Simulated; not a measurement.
# The valence band of ZnCu as photoemission sees it, part 2 of 3

What would valence photoemission of ZnCu look like, and what sets its shape?

DFT, LDA, plane-wave PAW, default files, scalar-relativistic (the session's first sound run).

So far. Step 2 (Self-consistent run, DOS and bands): At this lattice the functional leaves a pressure of -9.9 GPa, which narrows the bands against the functional's own equilibrium. At the Fermi level the DOS is 0.50 states/eV a cell.

## (3) With RPBE

This step: DFT, RPBE, plane-wave PAW, default files, scalar-relativistic.

The run is repeated with RPBE on the same cell, to see how much the levels hang on the functional.

Contents of input.yaml:

```yaml
crystal:
  lattice:
    - [2.945, 0.0, 0.0]
    - [0.0, 2.945, 0.0]
    - [0.0, 0.0, 2.945]
  atoms:
    - { symbol: Zn, position: [0.5, 0.5, 0.5] }
    - { symbol: Cu, position: [0.0, 0.0, 0.0] }
kpoints:
  mp_grid: { grid: [14, 14, 14] }
  band_path:
    path:
      - [[0.0, 0.0, 0.0], [0.0, 0.5, 0.0], [0.5, 0.5, 0.0], [0.0, 0.0, 0.0], [0.5, 0.5, 0.5], [0.0, 0.5, 0.0]]
      - [[0.5, 0.5, 0.5], [0.5, 0.5, 0.0]]
    npoints: 15
scf:
  occupations: { method: fermi_dirac, width: 0.05 }
  n_extra_bands: 8
hamiltonian:
  xc: rpbe
  pseudopotentials: { kind: paw }
output:
  forces: true
  stress: true
  dos:
    projected: true
    de: 0.05
    e_range: [-30, 12]
    nscf_kmesh: { grid: [22, 22, 22] }
  fatbands: true
```

On the command line:

```console
> dft run input.yaml --threads 2 --pin off --max-ram 4096MiB --backend cpu --events-out ev --progress --plain --runs-dir out
```

The job ended after 7 s (2 threads of Arm Neoverse V1, shared host; peak memory 0.37 GiB).

This step gave:

| Item | Value |
| --- | --- |
| free energy | -9954.9521 eV |
| energy at zero smearing | -9954.9507 eV |
| smearing term TS | 0.002889 eV |
| Fermi energy | 14.68 eV |
| pressure | 6.541 GPa |
| share of occupied states in no projected shell | 0.031 of the occupied states in the window |
| DOS at the Fermi level | 0.5048 states/eV/cell |

The electronic bands at the labelled points (eV, zero at the Fermi level; # counts the bands kept):

```csv
point,#8,#9,#10,#11,#12,#13,#14,#15
Γ,-3.55,-2.70,-2.70,-2.70,6.21,6.21,6.21,11.17
0.53 of the way,-3.56,-3.02,-3.02,-2.74,0.59,8.06,8.06,11.86
X,-3.68,-3.25,-3.25,-2.77,-1.98,11.72,11.72,12.29
0.53 of the way,-3.36,-3.02,-2.82,-2.77,-1.92,5.13,5.65,12.69
M,-2.85,-2.85,-2.46,-1.92,-1.92,1.81,2.10,14.00
0.53 of the way,-3.41,-3.20,-3.01,-2.77,1.86,3.10,8.89,11.88
Γ,-3.55,-2.70,-2.70,-2.70,6.21,6.21,6.21,11.17
0.47 of the way,-3.43,-3.04,-3.04,-3.00,3.15,3.15,4.23,12.61
R,-4.28,-2.44,-2.44,3.94,4.30,4.30,4.30,4.52
0.47 of the way,-3.67,-3.04,-2.77,-1.26,-1.19,6.09,6.19,6.57
X,-3.68,-3.25,-3.25,-2.77,-1.98,11.72,11.72,12.29
jump to R,-4.28,-2.44,-2.44,3.94,4.30,4.30,4.30,4.52
0.53 of the way,-3.81,-2.97,-2.45,0.15,0.15,2.15,2.55,9.36
M,-2.85,-2.85,-2.46,-1.92,-1.92,1.81,2.10,14.00
```

Of the projections kept (Zn s, Zn d, Cu s, Cu d, not projected), the largest for each band there; the rest of the weight can lie on other orbitals:

| point | #8 | #9 | #10 | #11 | #12 | #13 | #14 | #15 |
| --- | --- | --- | --- | --- | --- | --- | --- | --- |
| Γ | Cu d 0.94 | Cu d 0.98 | Cu d 0.98 | Cu d 0.98 | not projected 1.00 | not projected 1.00 | not projected 1.00 | not projected 1.00 |
| X | Cu d 1.00 | Cu d 1.00 | Cu d 1.00 | Cu d 1.00 | Cu d 0.74 | not projected 1.00 | not projected 1.00 | not projected 1.00 |
| M | Cu d 0.95 | Cu d 0.95 | Cu d 1.00 | not projected 1.00 | not projected 1.00 | Zn s 0.79 | Cu s 0.89 | not projected 1.00 |
| Γ | Cu d 0.94 | Cu d 0.98 | Cu d 0.98 | Cu d 0.98 | not projected 1.00 | not projected 1.00 | not projected 1.00 | not projected 1.00 |
| R | Cu d 0.97 | Cu d 1.00 | Cu d 1.00 | Zn s 0.99 | not projected 0.99 | not projected 0.99 | not projected 0.99 | not projected 0.97 |
| X | Cu d 1.00 | Cu d 1.00 | Cu d 1.00 | Cu d 1.00 | Cu d 0.74 | not projected 1.00 | not projected 1.00 | not projected 1.00 |

Maxima picked by a test of local sharpness, so broad peaks and shoulders can be missing; peaks within 0.45 eV of a curve's cut are left out. Valence peaks, by row:

```
photon energy (eV)  binding energy (eV)  height (% of the maximum within 13 eV)  main shell  its share (%)
              21.2                 7.35                                    90.1       Zn 3d          95.77
              21.2                  4.7                                   9.816       Cu 3d          85.43
              21.2                  3.5                                   74.02       Cu 3d          97.02
              21.2                  3.1                                   82.73       Cu 3d          98.16
              21.2                  2.8                                     100       Cu 3d          98.06
              21.2                 1.85                                   8.112       Cu 3d          86.48
                60                 7.35                                     100       Zn 3d          96.93
                60                  4.7                                   8.356       Cu 3d           84.5
                60                  3.5                                   62.21       Cu 3d           97.2
                60                  3.1                                   69.49       Cu 3d          98.39
                60                  2.8                                    84.3       Cu 3d          97.94
                60                 1.85                                   6.273       Cu 3d          94.14
               150                 7.35                                     100       Zn 3d          97.75
               150                  4.7                                   6.406       Cu 3d          81.81
               150                  3.5                                    46.6       Cu 3d          96.31
               150                  3.1                                   51.83       Cu 3d          97.91
               150                  2.8                                   62.97       Cu 3d          97.31
               150                 1.85                                   4.658       Cu 3d          94.12
              1487                 7.35                                     100       Zn 3d          97.59
              1487                  4.7                                    6.66       Cu 3d          63.17
              1487                  3.5                                   38.19       Cu 3d          94.33
              1487                  3.1                                   42.34       Cu 3d          96.22
              1487                  2.8                                   51.52       Cu 3d          95.48
              1487                 1.85                                   4.796       Cu 3d          73.37
              8048                 7.75                                    96.3       Zn 3d          47.04
              8048                 7.35                                     100       Zn 3d          83.62
              8048                    5                                   45.61       Zn 4s          80.56
              8048                 3.55                                   42.08       Cu 3d          68.32
              8048                  2.8                                   56.89       Cu 3d          69.89
              8048                 1.75                                   28.44       Cu 4s          56.09
```

Spectra as before, but with a recipe of its own (widths, and in some runs the light), which changes peak heights and what is resolved: Gaussian 0.1 eV, Lorentzian 0.1 eV plus 0 times the binding energy, linear light, analyser at 10°, Fermi edge at 300 K; some photon energies differ too.

Side by side:

| quantity | this run | base run | difference |
| --- | --- | --- | --- |
| DOS at the Fermi level (states/eV/cell) | 0.5048 | 0.5039 | 9.0e-4 |

## (4) With PBEsol

This step: DFT, PBEsol, plane-wave PAW, default files, scalar-relativistic.

The run is repeated with PBEsol on the same cell, to see how much the levels hang on the functional.

Edit input.yaml of step 3 so:

```diff
@@ -19,3 +19,3 @@
 hamiltonian:
-  xc: rpbe
+  xc: pbesol
   pseudopotentials: { kind: paw }
```

Wall time 7.4 s (2 threads); peak memory 0.36 GiB; 14 s of CPU time.

This step gave:

```yaml
free_energy: -9869.8736 eV
energy_at_zero_smearing: -9869.8722 eV
smearing_term_ts: 0.002877 eV
fermi_energy: 14.34 eV
pressure: -4.744 GPa
share_of_occupied_states_in_no_projected_shell: 0.0309 of the occupied states in the window
dos_at_the_fermi_level: 0.506 states/eV/cell
```

Electronic bands along the path, in eV, zero at the Fermi level; # counts the bands kept:

```
          point     #8     #9    #10    #11    #12    #13    #14    #15
              Γ  -3.54  -2.68  -2.68  -2.68   6.16   6.16   6.16  11.25
0.53 of the way  -3.54  -3.01  -3.01  -2.73   0.57   8.01   8.01  11.94
              X  -3.66  -3.25  -3.25  -2.76  -1.96  11.67  11.67  12.25
0.53 of the way  -3.34  -3.01  -2.80  -2.77  -1.91   5.11   5.63  12.62
              M  -2.83  -2.83  -2.44  -1.92  -1.92   1.79   2.08  13.89
0.53 of the way  -3.39  -3.19  -3.00  -2.76   1.85   3.07   8.83  11.87
              Γ  -3.54  -2.68  -2.68  -2.68   6.16   6.16   6.16  11.25
0.47 of the way  -3.42  -3.02  -3.02  -2.99   3.15   3.15   4.16  12.62
              R  -4.27  -2.42  -2.42   3.83   4.31   4.31   4.31   4.53
0.47 of the way  -3.67  -3.02  -2.75  -1.25  -1.19   6.02   6.20   6.57
              X  -3.66  -3.25  -3.25  -2.76  -1.96  11.67  11.67  12.25
      jump to R  -4.27  -2.42  -2.42   3.83   4.31   4.31   4.31   4.53
0.53 of the way  -3.81  -2.95  -2.43   0.16   0.16   2.12   2.52   9.29
              M  -2.83  -2.83  -2.44  -1.92  -1.92   1.79   2.08  13.89
```

Of the projections kept (Zn s, Zn d, Cu s, Cu d, not projected), the largest for each band there; the rest of the weight can lie on other orbitals:

| point | #8 | #9 | #10 | #11 | #12 | #13 | #14 | #15 |
| --- | --- | --- | --- | --- | --- | --- | --- | --- |
| Γ | Cu d 0.94 | Cu d 0.98 | Cu d 0.98 | Cu d 0.98 | not projected 1.00 | not projected 1.00 | not projected 1.00 | not projected 1.00 |
| X | Cu d 1.00 | Cu d 1.00 | Cu d 1.00 | Cu d 1.00 | Cu d 0.75 | not projected 1.00 | not projected 1.00 | not projected 1.00 |
| M | Cu d 0.95 | Cu d 0.95 | Cu d 1.00 | not projected 1.00 | not projected 1.00 | Zn s 0.78 | Cu s 0.89 | not projected 1.00 |
| Γ | Cu d 0.94 | Cu d 0.98 | Cu d 0.98 | Cu d 0.98 | not projected 1.00 | not projected 1.00 | not projected 1.00 | not projected 1.00 |
| R | Cu d 0.97 | Cu d 1.00 | Cu d 1.00 | Zn s 0.99 | not projected 0.99 | not projected 0.99 | not projected 0.99 | not projected 0.97 |
| X | Cu d 1.00 | Cu d 1.00 | Cu d 1.00 | Cu d 1.00 | Cu d 0.75 | not projected 1.00 | not projected 1.00 | not projected 1.00 |

This run's widths, added to any smearing of the DOS itself: Gaussian 0.1 eV, Lorentzian 0.1 eV plus 0.08 an eV of depth. Table of intensity by binding energy, zero at the Fermi level; values in % of the maximum within 13 eV:

| binding energy (eV) | 21.2 eV | 100 eV | 1486.7 eV | 5950 eV |
| --- | --- | --- | --- | --- |
| -1.0 | 0.722 | 0.741 | 0.661 | 1.09 |
| -0.5 | 0.963 | 0.952 | 0.863 | 1.62 |
| 0.0 | 2.60 | 1.95 | 2.34 | 9.68 |
| 0.5 | 4.83 | 3.57 | 4.33 | 19.1 |
| 1.0 | 6.69 | 5.34 | 5.82 | 22.3 |
| 1.5 | 10.2 | 8.71 | 8.41 | 25.6 |
| 2.0 | 14.0 | 12.5 | 10.7 | 22.1 |
| 2.5 | 45.7 | 41.4 | 32.0 | 37.2 |
| 3.0 | 97.5 | 88.5 | 66.8 | 63.5 |
| 3.5 | 75.3 | 68.6 | 52.3 | 52.0 |
| 4.0 | 33.2 | 30.7 | 24.7 | 35.6 |
| 4.5 | 15.7 | 15.3 | 13.7 | 29.7 |
| 5.0 | 11.5 | 12.1 | 12.3 | 35.4 |
| 5.5 | 8.43 | 10.1 | 10.9 | 30.6 |
| 6.0 | 9.44 | 13.0 | 13.9 | 31.1 |
| 6.5 | 17.3 | 26.3 | 27.1 | 39.6 |
| 7.0 | 47.2 | 74.6 | 74.8 | 77.4 |
| 7.5 | 59.0 | 93.3 | 93.5 | 97.0 |
| 8.0 | 26.7 | 41.8 | 43.1 | 59.5 |
| 8.5 | 9.67 | 14.8 | 16.0 | 31.4 |
| 9.0 | 4.74 | 7.08 | 8.07 | 20.4 |
| 9.5 | 2.82 | 4.14 | 4.88 | 14.1 |
| 10.0 | 1.87 | 2.72 | 3.18 | 9.09 |
| 10.5 | 1.32 | 1.93 | 2.14 | 5.05 |
| 11.0 | 0.992 | 1.44 | 1.53 | 3.01 |
| 11.5 | - | 1.12 | 1.17 | 2.08 |

Spectra as before, but with a recipe of its own (widths, and in some runs the light), which changes peak heights and what is resolved: Gaussian 0.1 eV, Lorentzian 0.1 eV plus 0.08 times the binding energy, linear light, analyser at 30°, Fermi edge at 300 K; some photon energies differ too.

The two runs compared:

```csv
quantity,this run,base run,difference
DOS at the Fermi level (states/eV/cell),0.506,0.5039,0.00210
```

## (5) All-electron datasets

This step: DFT, LDA, all-electron PAW with datasets made for the crystal, scalar-relativistic.

Datasets made for this crystal, with the cores solved again in each pass, check the frozen files.

Edit input.yaml of step 4 so:

```diff
@@ -19,4 +19,4 @@
 hamiltonian:
-  xc: pbesol
-  pseudopotentials: { kind: paw }
+  xc: lda
+  pseudopotentials: { kind: all_electron, datasets: crystal }
 output:
```

The job ended after 29 s (2 threads; peak memory 0.81 GiB; 55 s of CPU time).

Numbers from this step:

```
free energy                                    : -93765.4483 eV
energy at zero smearing                        : -93765.4469 eV
smearing term TS                               : 0.002897 eV
Fermi energy                                   : 15.72 eV
pressure                                       : -9.944 GPa
share of occupied states in no projected shell : 0.0729 of the occupied states in the window
DOS at the Fermi level                         : 0.504 states/eV/cell
```

Electronic bands along the path, in eV, zero at the Fermi level; # counts the bands kept:

```csv
point,#8,#9,#10,#11,#12,#13,#14,#15
Γ,-3.58,-2.73,-2.73,-2.73,6.13,6.13,6.13,11.37
0.53 of the way,-3.58,-3.06,-3.06,-2.77,0.55,7.98,7.98,12.06
X,-3.70,-3.29,-3.29,-2.81,-2.00,11.62,11.62,12.24
0.53 of the way,-3.38,-3.06,-2.85,-2.79,-1.94,5.08,5.62,12.54
M,-2.88,-2.88,-2.48,-1.88,-1.88,1.72,2.04,13.76
0.53 of the way,-3.42,-3.24,-3.04,-2.81,1.87,3.02,8.80,11.87
Γ,-3.58,-2.73,-2.73,-2.73,6.13,6.13,6.13,11.37
0.47 of the way,-3.46,-3.07,-3.07,-3.03,3.17,3.17,4.08,12.66
R,-4.31,-2.46,-2.46,3.67,4.35,4.35,4.35,4.55
0.47 of the way,-3.71,-3.06,-2.79,-1.27,-1.20,5.95,6.21,6.61
X,-3.70,-3.29,-3.29,-2.81,-2.00,11.62,11.62,12.24
jump to R,-4.31,-2.46,-2.46,3.67,4.35,4.35,4.35,4.55
0.53 of the way,-3.83,-2.99,-2.48,0.18,0.18,2.05,2.49,9.21
M,-2.88,-2.88,-2.48,-1.88,-1.88,1.72,2.04,13.76
```

Of the projections kept (Zn s, Zn p, Zn d, Zn f, Cu s, Cu p, Cu d, Cu f, not projected), the largest for each band there; the rest of the weight can lie on other orbitals:

| point | #8 | #9 | #10 | #11 | #12 | #13 | #14 | #15 |
| --- | --- | --- | --- | --- | --- | --- | --- | --- |
| Γ | Cu d 0.88 | Cu d 0.96 | Cu d 0.96 | Cu d 0.96 | Zn p 0.38 | Zn p 0.38 | Zn p 0.38 | not projected 0.46 |
| X | Cu d 0.93 | Cu d 0.95 | Cu d 0.95 | Cu d 0.98 | Cu d 0.83 | Zn p 0.56 | Zn p 0.56 | Cu p 0.51 |
| M | Cu d 0.93 | Cu d 0.93 | Cu d 0.99 | not projected 0.39 | not projected 0.39 | Zn s 0.44 | Cu s 0.51 | Zn p 0.75 |
| Γ | Cu d 0.88 | Cu d 0.96 | Cu d 0.96 | Cu d 0.96 | Zn p 0.38 | Zn p 0.38 | Zn p 0.38 | not projected 0.46 |
| R | Cu d 0.81 | Cu d 0.99 | Cu d 0.99 | Zn s 0.83 | Cu p 0.43 | Cu p 0.43 | Cu p 0.43 | Zn p 0.40 |
| X | Cu d 0.93 | Cu d 0.95 | Cu d 0.95 | Cu d 0.98 | Cu d 0.83 | Zn p 0.56 | Zn p 0.56 | Cu p 0.51 |

This run's widths, added to any smearing of the DOS itself: Gaussian 0.1 eV, Lorentzian 0.2 eV. The intensity by binding energy, zero at the Fermi level; values in % of the maximum within 13 eV:

```csv
binding energy (eV),21.2 eV,40.8 eV,150 eV,1486.7 eV,9251.7 eV
-1.0,0.350,0.310,0.223,0.204,0.349
-0.5,0.521,0.453,0.323,0.300,0.600
0.0,1.81,1.50,1.05,1.05,3.40
0.5,3.65,3.02,2.10,2.09,6.81
1.0,5.09,4.24,2.92,2.82,8.04
1.5,7.73,6.49,4.41,4.09,9.52
2.0,9.84,8.35,5.64,5.03,8.65
2.5,30.3,25.8,17.3,14.8,16.1
3.0,93.3,79.7,53.2,45.2,42.8
3.5,73.1,62.5,42.0,35.9,35.4
4.0,27.3,23.3,15.8,13.9,19.9
4.5,9.82,8.58,6.02,5.63,13.8
5.0,7.87,7.21,5.34,5.49,21.6
5.5,4.11,3.99,3.20,3.47,14.7
6.0,3.60,3.86,3.41,3.73,13.9
6.5,5.36,6.44,6.18,6.49,15.0
7.0,31.4,40.2,40.2,40.4,45.0
7.5,73.1,93.5,93.5,93.6,95.7
8.0,20.9,26.4,26.3,27.0,44.7
8.5,3.21,3.96,3.86,4.30,15.4
9.0,1.34,1.62,1.54,1.89,10.6
9.5,0.758,0.903,0.843,1.11,7.80
10.0,0.493,0.583,0.539,0.701,4.91
10.5,0.342,0.399,0.373,0.396,1.15
11.0,0.260,0.301,0.279,0.284,0.551
11.5,-,0.237,0.218,0.220,0.383
```

Spectra as before, but with a recipe of its own (widths, and in some runs the light), which changes peak heights and what is resolved: Gaussian 0.1 eV, Lorentzian 0.2 eV plus 0 times the binding energy, linear light, analyser at 54.7°, Fermi edge at 300 K; some photon energies differ too.

The two runs compared:

```
                               quantity  this run  base run  difference
DOS at the Fermi level (states/eV/cell)     0.504    0.5039      1.0e-4
```

## (6) Another volume

This step: DFT, LDA, plane-wave PAW, default files, scalar-relativistic.

A changed volume shows how band widths and levels follow the bond length.

The cell differs from the one that the last finished run ended in (a 2.945 → 2.905 Å, b 2.945 → 2.905 Å, c 2.945 → 2.905 Å).

Edit input.yaml of step 5 so:

```diff
@@ -2,5 +2,5 @@
   lattice:
-    - [2.945, 0.0, 0.0]
-    - [0.0, 2.945, 0.0]
-    - [0.0, 0.0, 2.945]
+    - [2.9051978236, 0.0, 0.0]
+    - [0.0, 2.9051978236, 0.0]
+    - [0.0, 0.0, 2.9051978236]
   atoms:
@@ -20,3 +20,3 @@
   xc: lda
-  pseudopotentials: { kind: all_electron, datasets: crystal }
+  pseudopotentials: { kind: paw }
 output:
```

The job ended after 6.9 s (2 threads; peak memory 0.36 GiB).

This step gave:

```
free energy                                    : -9802.1808 eV
energy at zero smearing                        : -9802.1795 eV
smearing term TS                               : 0.002698 eV
Fermi energy                                   : 14.88 eV
pressure                                       : -5.234 GPa
share of occupied states in no projected shell : 0.0306 of the occupied states in the window
DOS at the Fermi level                         : 0.4899 states/eV/cell
```

Electronic bands along the path, in eV, zero at the Fermi level; # counts the bands kept:

```
          point     #8     #9    #10    #11    #12    #13    #14    #15
              Γ  -3.71  -2.82  -2.82  -2.82   6.26   6.26   6.26  11.62
0.53 of the way  -3.71  -3.17  -3.17  -2.87   0.58   8.18   8.18  12.30
              X  -3.86  -3.42  -3.42  -2.91  -2.05  11.96  11.96  12.54
0.47 of the way  -3.58  -3.21  -3.01  -2.94  -2.00   6.08   6.65  12.71
              M  -2.97  -2.97  -2.56  -2.02  -2.02   1.90   2.19  14.19
0.47 of the way  -3.50  -3.40  -3.17  -2.91   1.21   2.86   9.76  10.52
              Γ  -3.71  -2.82  -2.82  -2.82   6.26   6.26   6.26  11.62
0.47 of the way  -3.59  -3.18  -3.18  -3.14   3.24   3.24   4.31  12.95
              R  -4.51  -2.54  -2.54   3.96   4.43   4.43   4.43   4.67
0.47 of the way  -3.86  -3.18  -2.88  -1.29  -1.22   6.20   6.38   6.76
              X  -3.86  -3.42  -3.42  -2.91  -2.05  11.96  11.96  12.54
      jump to R  -4.51  -2.54  -2.54   3.96   4.43   4.43   4.43   4.67
0.53 of the way  -4.00  -3.10  -2.55   0.15   0.15   2.23   2.63   9.53
              M  -2.97  -2.97  -2.56  -2.02  -2.02   1.90   2.19  14.19
```

Of the projections kept (Zn s, Zn d, Cu s, Cu d, not projected), the largest for each band there; the rest of the weight can lie on other orbitals:

```csv
point,#8,#9,#10,#11,#12,#13,#14,#15
Γ,Cu d 0.94,Cu d 0.98,Cu d 0.98,Cu d 0.98,not projected 1.00,not projected 1.00,not projected 1.00,not projected 1.00
X,Cu d 1.00,Cu d 1.00,Cu d 1.00,Cu d 1.00,Cu d 0.74,not projected 1.00,not projected 1.00,not projected 1.00
M,Cu d 0.94,Cu d 0.94,Cu d 1.00,not projected 1.00,not projected 1.00,Zn s 0.79,Cu s 0.89,not projected 1.00
Γ,Cu d 0.94,Cu d 0.98,Cu d 0.98,Cu d 0.98,not projected 1.00,not projected 1.00,not projected 1.00,not projected 1.00
R,Cu d 0.97,Cu d 1.00,Cu d 1.00,Zn s 0.99,not projected 0.99,not projected 0.99,not projected 0.99,not projected 0.97
X,Cu d 1.00,Cu d 1.00,Cu d 1.00,Cu d 1.00,Cu d 0.74,not projected 1.00,not projected 1.00,not projected 1.00
```

Side by side:

```csv
quantity,this run,base run,difference
DOS at the Fermi level (states/eV/cell),0.4899,0.5039,-0.0140
```

Of the bands kept, 2 cross the Fermi level on this path.

(Continued in part 3 of 3.)

[Logs are printed without paths, hosts, clocks, repeated set-up lines and the standing remarks that a program may print on its own settings, such as how far it seeks lower states.]

[Hosts, paths, dates, database ids (printed as entryN), source tags and the programs' standing remarks are cut or masked in the printed files.]

[Maps of the electrostatic potential energy from the program leave out the sawtooth potential of an applied field or a dipole correction, so their vacuum need not be flat; work functions include it.]

[Peak lists hold at most the 14 tallest peaks of each spectrum; further lines can be left out.]
